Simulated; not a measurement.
# Charge state −1 of Te_F in InF3 (R-3c), part 2 of 2

Aim: the structure, spin and electronic states of Te_F in InF3 (R-3c) with charge −1. The model is a cell of 64 host atoms with 1 F taken out and 1 Te put in.

Plane-wave PAW DFT, PBEsol; relaxation and single points of a defect supercell at fixed charge in a uniform background.

So far: The structure; Geometry, PBEsol; Relaxation.

### Step 4. Levels and charges at this geometry

Level of this step: plane-wave PAW DFT, PBEsol; single point of a charged defect supercell on the structure relaxed with PBEsol.

This run also reports how far each state near the gap is spread.

qm1.point/input.yaml

```yaml
crystal:
  checkpoint: "../qm1.relax_smeared.run"
  host: checkpoint
total_charge: -1
basis:
  ecutwfc: 420
  xc_grid: 2
hamiltonian:
  xc: pbesol
kpoints:
  mp_grid: { grid: [1, 1, 1] }
scf:
  occupations: { method: fermi_dirac, width: 0.01 }
  max_iter: 60
output:
  forces: true
  eigenvalues: true
  charged_corrections:
    epsilon: [2.34, 2.34, 2.39]
    static_epsilon: [6.02, 6.02, 6.89]
    defect_position: [0.302145, 0.447855, 0.625]
  eigenstates: { localisation: true }
  populations: true
  band_densities: [{ bands: [v1, v1] }, { bands: [c1, c1] }]
  write_density: true
  write_potential: true
  volumetric_format: npy
checkpoint:
  read: "../qm1.relax_smeared.run"
  write: "../qm1.point.run"
  compress: false
  write_wavefunctions: false
  write_every: 100000
```

On the command line:

```bash
$ dft run input.yaml --threads 4 --pin off --max-ram 6594MiB --backend cpu --events-out ev --progress --plain --runs-dir out
```

Numbers of over 12 decimals in the logs are rounded to 6 here.

What it wrote:

```text
[...]
crystal.checkpoint: the structure is that of <dir>, a `relax` run, at its step 10: its result, under pbesol at a charge of -1 e; 64 atoms read, 0 with a starting moment; crystal.structure_sha256 for this input is
[...]
Crystal: 64 atoms, lattice volume = 974.261 Å³
Basis set: ecut = 420 eV, 19017 PW (Γ), exchange–correlation on 160×160×160 points (8 copies of the dense FFT grid, shifted against one another)
Bands: 341, of which v1, the nominal top of the filled ones, is band 277 counted from 1 (276 counted from 0)
Symmetry: 1 space group operations
[...]
k-points: 1
[...]
SCF iter   1: F=—  HF=-132946.987108 eV  |F-HF|=—  |Δ(HF+E_count)|=         —  Δρ=1.76e-6  dr2=5.72e-8  ethr=3.27e-11  ⟨swp⟩=3.0  Hψ=845  notcnv=0
[...]
SCF iter   2: F=-132946.987108 eV  HF=-132946.987108 eV  |F-HF|=1.02e-8  |Δ(HF+E_count)|=   1.36e-8  Δρ=1.19e-6  dr2=2.79e-8  ethr=1.03e-11  ⟨swp⟩=7.0  Hψ=1854  notcnv=0
SCF 1 converged in 2 iterations: F = -132946.987108 eV  dr2 = 2.79e-8
[...]
SCF converged after 2 iterations
Free energy (F): -132946.987108 eV
[...]
Internal energy: -132946.987108 eV  (E = F + TS)
E sigma→0 (E₀):  -132946.987108 eV
Fermi energy:    5.083194 eV
[...]
--- Forces (eV/Å), atoms counted from 1 ---
  atom   1  In    -0.00370270    -0.02131420    -0.00805248
  atom   2  In    -0.00288309     0.00280697    -0.00337121
  [... 7 atoms left out ...]
  atom  10  In     0.02386100    -0.01846265    -0.00450514
  atom  11  F     -0.01835386     0.01099092    -0.01494491
  atom  12  F      0.00228458     0.01701233    -0.00728756
  [... 1 atom left out ...]
  atom  14  F     -0.01982726    -0.00998167     0.01718523
  [... 1 atom left out ...]
  atom  16  Te    -0.01237387    -0.00260971    -0.00298749
  [... 2 atoms left out ...]
  atom  19  F      0.00114431    -0.02295338     0.00642048
  [... 10 atoms left out ...]
  atom  30  F      0.01407189    -0.00100704    -0.02293929
  [... 5 atoms left out ...]
  atom  36  F     -0.01697154    -0.01027656     0.01345879
  [... 10 atoms left out ...]
  atom  47  F     -0.01995905     0.00937706    -0.01765875
  [... 9 atoms left out ...]
  atom  57  In     0.02852962     0.02776621     0.01068045
  [... 7 atoms left out ...]
  max |Σ_I F_I| component: 5.03e-5 eV/Å
[...]
F Makov-Payne    = n/a  (the rows are of the electrons' constant alone; dft place-levels tells what screens the charge)
[...]
--- Band table (eV) ---
[...]
--- Löwdin populations: 64 sites ---
  site symbol       q [e]
     0     In     11.5225
     1     In     11.5244
  [... 7 atoms left out ...]
     9     In     11.8833
    10      F      7.4723
    11      F      7.4774
  [... 1 atom left out ...]
    13      F      7.4752
  [... 1 atom left out ...]
    15     Te     15.9553
  [... 2 atoms left out ...]
    18      F      7.4774
  [... 10 atoms left out ...]
    29      F      7.4806
  [... 5 atoms left out ...]
    35      F      7.4723
  [... 10 atoms left out ...]
    46      F      7.4753
  [... 9 atoms left out ...]
    56     In     11.8837
  [... 7 atoms left out ...]
  spilling = 0.002994 (of n_electrons = 554.000000)
--- Band densities, each state counted as filled ---
  window                                       electrons  max residual (eV)  cut levels
  bands: [v1, v1]                               2.000000             1.3e-9           0
  bands: [c1, c1]                               2.000000             2.6e-5           0
```

The job ended after 6.7 s (4 threads of Arm Neoverse V2, shared host; peak memory 1.3 GiB).

States next to the filling edge at the first k-point, on the run's own zero (eigenstates.tsv). The participation number counts the atoms that a state is spread over, of 64; bands count from 0.

```
spin  band  energy (eV)  occupation  participation  largest share on  share
both   271        1.335        2.00           25.2               F47   0.08
both   272        1.392        2.00            8.1               F12   0.23
both   273        1.418        2.00           22.2               F30   0.09
both   274        3.531        2.00            5.2              Te16   0.39
both   275        3.813        2.00            3.8              Te16   0.49
both   276        4.635        2.00            2.5              Te16   0.62
both   277        5.531        0.00           56.1               In9   0.03
both   278        7.709        0.00           36.1              In10   0.07
both   279        7.854        0.00           33.0              In17   0.08
both   280        7.938        0.00           42.0              In25   0.06
both   281        7.966        0.00           23.7              In42   0.12
```

Under PBEsol at the zone centre alone, the highest filled state is spread over 3 of 64 atoms, and the lowest empty one, 0.90 eV above it, is spread over 56 of 64 atoms.

Valence electrons by atom (Löwdin), nearest atoms first, with the excess over far atoms of the same element, which can also hold differences between inequivalent host sites (the log counts sites from 0):

```
atom  distance from the centre (Å)  electrons  excess
Te16                          1.06     15.955       -
In57                          2.14     11.884   0.359
In10                          2.15     11.883   0.358
 F36                          2.97      7.472   0.005
 F11                          2.97      7.472   0.005
 F14                          2.98      7.475   0.008
 F47                          2.98      7.475   0.008
 F19                          3.26      7.477   0.010
```

Smooth density of the highest filled band in the ab plane at fractional z = 0.625, through the centre, with atoms of Te and F within 0.45 Å of it.

Ten steps, logarithmic in the rise over the least value, from '_' (0.00 × 1e-2 Å⁻³) to '@' (9.57 × 1e-2 Å⁻³), each cell a mean:
```
......____________..::__________________________________________
__..::..__________::::..____________________________..__________
____..______________..__________________________________________
______....______________________________________________________
________________________________________________________________
____....::::::....______________________________________________
____..--========::____..________________________......__________
......::++**##**++--..::--..______________________..::..________
::--==--==##%%@@%%**==..::::____________________________....__..
--++****++**%%@@@@@@##++::____________________________________..
--++##%%%%%%%%%%@@@@@@##++--..________________________________..
::==**%%@@@@%%%%%%%%@@%%**==::..______________________________..
__::==**%%@@@@@@##++**##**++--..__________________..::__________
____..--++##@@@@%%**--======--..__....__________..::::::________
__::--::::++**####**==....::::..____..__________________________
____::::__..--++++++==::________________________________________
____________..::------::..______________________________________
______________________..________________________________________
________________________________________________________________
____________________....________________________________________
________________________________________________________________
________________________________________________________________
________________________________________________________________
________________________________________________________________
```
Columns run along a (11.5 Å), rows up along b (11.5 Å). Atoms in or near the plane, at fractional coordinates: Te at (0.21, 0.54), F at (0.31, 0.94), F at (0.81, 0.44), F at (0.82, 0.93).

Smooth density of the lowest empty band in the ab plane at fractional z = 0.625, through the centre, with atoms of Te and F within 0.45 Å of it.

Values in units of 1e-2 Å⁻³, 13 rows by 16 columns, each cell a mean:
```
0.2 0.1 0.1 0.1 0.1 1.4 0.3 0.6 0.2 0.1 0.1 0.1 0.1 1.5 0.4 0.8
0.2 0.7 0.2 0.3 0.3 1.0 0.1 0.3 0.2 0.4 0.1 0.3 0.4 1.5 0.2 0.4
0.2 0.1 0.1 0.3 0.6 0.4 0.1 0.1 0.2 0.1 0.0 0.3 0.7 0.5 0.2 0.2
0.2 0.2 0.1 0.2 0.2 0.1 0.1 0.1 0.1 0.1 0.1 0.1 0.2 0.2 0.2 0.2
0.2 0.2 0.2 0.1 0.1 0.0 0.1 0.0 0.1 0.1 0.1 0.1 0.1 0.4 0.6 0.1
0.1 0.1 0.1 0.1 0.3 0.1 0.1 0.1 0.1 0.1 0.1 0.1 0.1 0.1 0.1 0.1
0.3 0.1 0.1 0.3 1.2 0.7 0.1 0.2 0.1 0.0 0.1 0.1 0.0 0.2 0.4 0.5
0.1 0.0 0.0 0.2 0.9 0.7 0.1 0.1 0.1 0.2 0.1 0.1 0.2 2.3 0.2 0.4
0.1 0.1 0.0 0.1 0.1 0.1 0.0 0.0 0.1 0.1 0.1 0.2 0.4 0.2 0.1 0.1
0.1 0.1 0.0 0.1 0.2 0.2 0.1 0.1 0.1 0.1 0.0 0.1 0.4 0.4 0.3 0.1
0.1 0.1 0.1 0.1 0.0 0.2 0.1 0.1 0.1 0.1 0.1 0.1 0.0 0.3 0.2 0.1
0.1 0.1 0.1 0.1 0.1 0.1 0.2 0.0 0.1 0.1 0.1 0.1 0.1 0.1 0.2 0.0
0.2 0.1 0.1 0.1 0.1 0.1 0.3 0.2 0.1 0.1 0.1 0.1 0.1 0.2 0.5 0.4
```
Columns run along a (11.5 Å), rows up along b (11.5 Å). Atoms in or near the plane, at fractional coordinates: Te at (0.21, 0.54), F at (0.31, 0.94), F at (0.81, 0.44), F at (0.82, 0.93).

Valence density in the ab plane at fractional z = 0.625, through the centre, with atoms of Te and F within 0.45 Å of it. It is the smooth field of the valence electrons, not physical close to the nuclei.

Ten steps, logarithmic in the rise over the least value, from '_' (0 e/Å³) to '@' (13 e/Å³), each cell a mean:
```
::--::..____..--**%%%%++::::::::::--::..____..--**%%%%++::::::::
--==++==::..__::++%%@@%%++::::::--==++==::..__::++%%@@%%++::::::
::==****++::....::==**##++::....::==****==::....::++####++--....
..::==++++--......::::----....__..::--====::......::------::..__
____..::::::....::::::....__________....::........::::......____
__________..__....::--::::..__________________....::::::..______
________________..::--==--::..__________________..--====--..____
____....::......__..::======::__________________..--++****--..__
____..::--==--::......::----::..__________________..--****++::..
____..--++####**--::......::....____________________..::==--::..
____..::==%%@@@@##==::........________________......__....::....
..____..--**@@@@@@**--::............________..--====--..........
::........--==**##++--::::::::::::----::____..--##%%%%++::::::::
----::......::--------::......::--==++++--....::++%%@@##==::::--
--====--::....::::::::..........::==****++::....::++####++::..::
..--====::........::....__________..--====--......::------......
__..::::::........::....____________....::........::::....______
______________....::::....____________________....::::::..______
________________::--====::..____________________..--====::..____
________________..--++**++::..__________________..--++**++--..__
__________________::==****==::____________________..--++++==::__
____________________..------::______________________..::----::__
______________................________________......__........__
..__________..--==++--::............________..::====--..........
```
Columns run along a (11.5 Å), rows up along b (11.5 Å). Atoms in or near the plane, at fractional coordinates: Te at (0.21, 0.54), F at (0.31, 0.94), F at (0.81, 0.44), F at (0.82, 0.93).

From the caveats of place-levels on the PBEsol run of this state at the zone centre alone, each cut to its opening words:

- charge −1: how wide its charge is, is not read beside other atoms or cores, and a band state would take no correction
- charge −1: its only k-point is the zone centre, where a defect's energies can be off by tenths of an eV or more
- charge −1: its displacements don't fall off away from the defect: farther atoms stand 0.07 Å off the host's places

### Step 5. Results

| Quantity | Value |
| --- | --- |
| charge | −1 |
| total moment | none, the run has no spin polarisation |
| energy gained in the first finished relaxation of this state as set up | 8.58 eV, from the randomly displaced start |
| largest displacement from the ideal sites | 1.06 Å |
| neighbours of Te16 | In 2.66, In 2.66, F 2.90, F 2.90, F 3.21, F 3.21, F 3.22, F 3.22 Å |
| correction by place-levels, image charge and alignment (PBEsol) | -0.17 eV |
| move of Te16 off its site | 1.07 Å |
| highest filled state at the first k-point | spread over 3 of 64 atoms |
| lowest empty state at the first k-point | 0.90 eV above it, spread over 56 of 64 atoms |

**Reading.** At charge −1 the cell relaxes by 8.58 eV from its start (a figure that depends in part on that start) in its first finished relaxation; after the last one (PBEsol) atoms stand up to 1.06 Å from the ideal sites; at the first k-point the highest filled state is spread over 3 of 64 atoms and the lowest empty one lies 0.90 eV above it. place-levels (PBEsol) holds charge −1 at 0 μB, and puts (0/−1) at 3.77 eV above the valence top, with a gap of 4.17 eV. The energy fell by 8.577 eV from the randomly displaced start; against the sites as typed, Te16 ends farthest off, by 1.06 Å, once the mean shift is taken out. Te16 ends 1.06 Å from where it was put, so the defect's name tells the start alone. Fixed occupations did not converge here, and a width of 0.01 eV did. Filled and empty levels lie under 1 eV apart, and no spin-polarised run was made, so a triplet could lie lower. What this leaves open: sampling at the zone centre alone can move energies of charged and open-shell states by tenths of an eV or more in cells of this size; PBEsol makes the gap too small and tends to spread out bound carriers; spin–orbit coupling, which can matter with heavy atoms, is left out.

[Logs are printed without paths, hosts, clocks, repeated set-up lines and the standing remarks that a program may print on its own settings, such as how far it seeks lower states.]

[Hosts, paths, dates, database ids (printed as entryN), source tags and the programs' standing remarks are cut or masked in the printed files.]

[A defect's name tells the site on which it was built; relaxed atoms can leave that site.]

[For some hosts the program warned that the k-mesh of the response run may be too coarse for force constants and the static dielectric constant; such warnings are not shown here.]
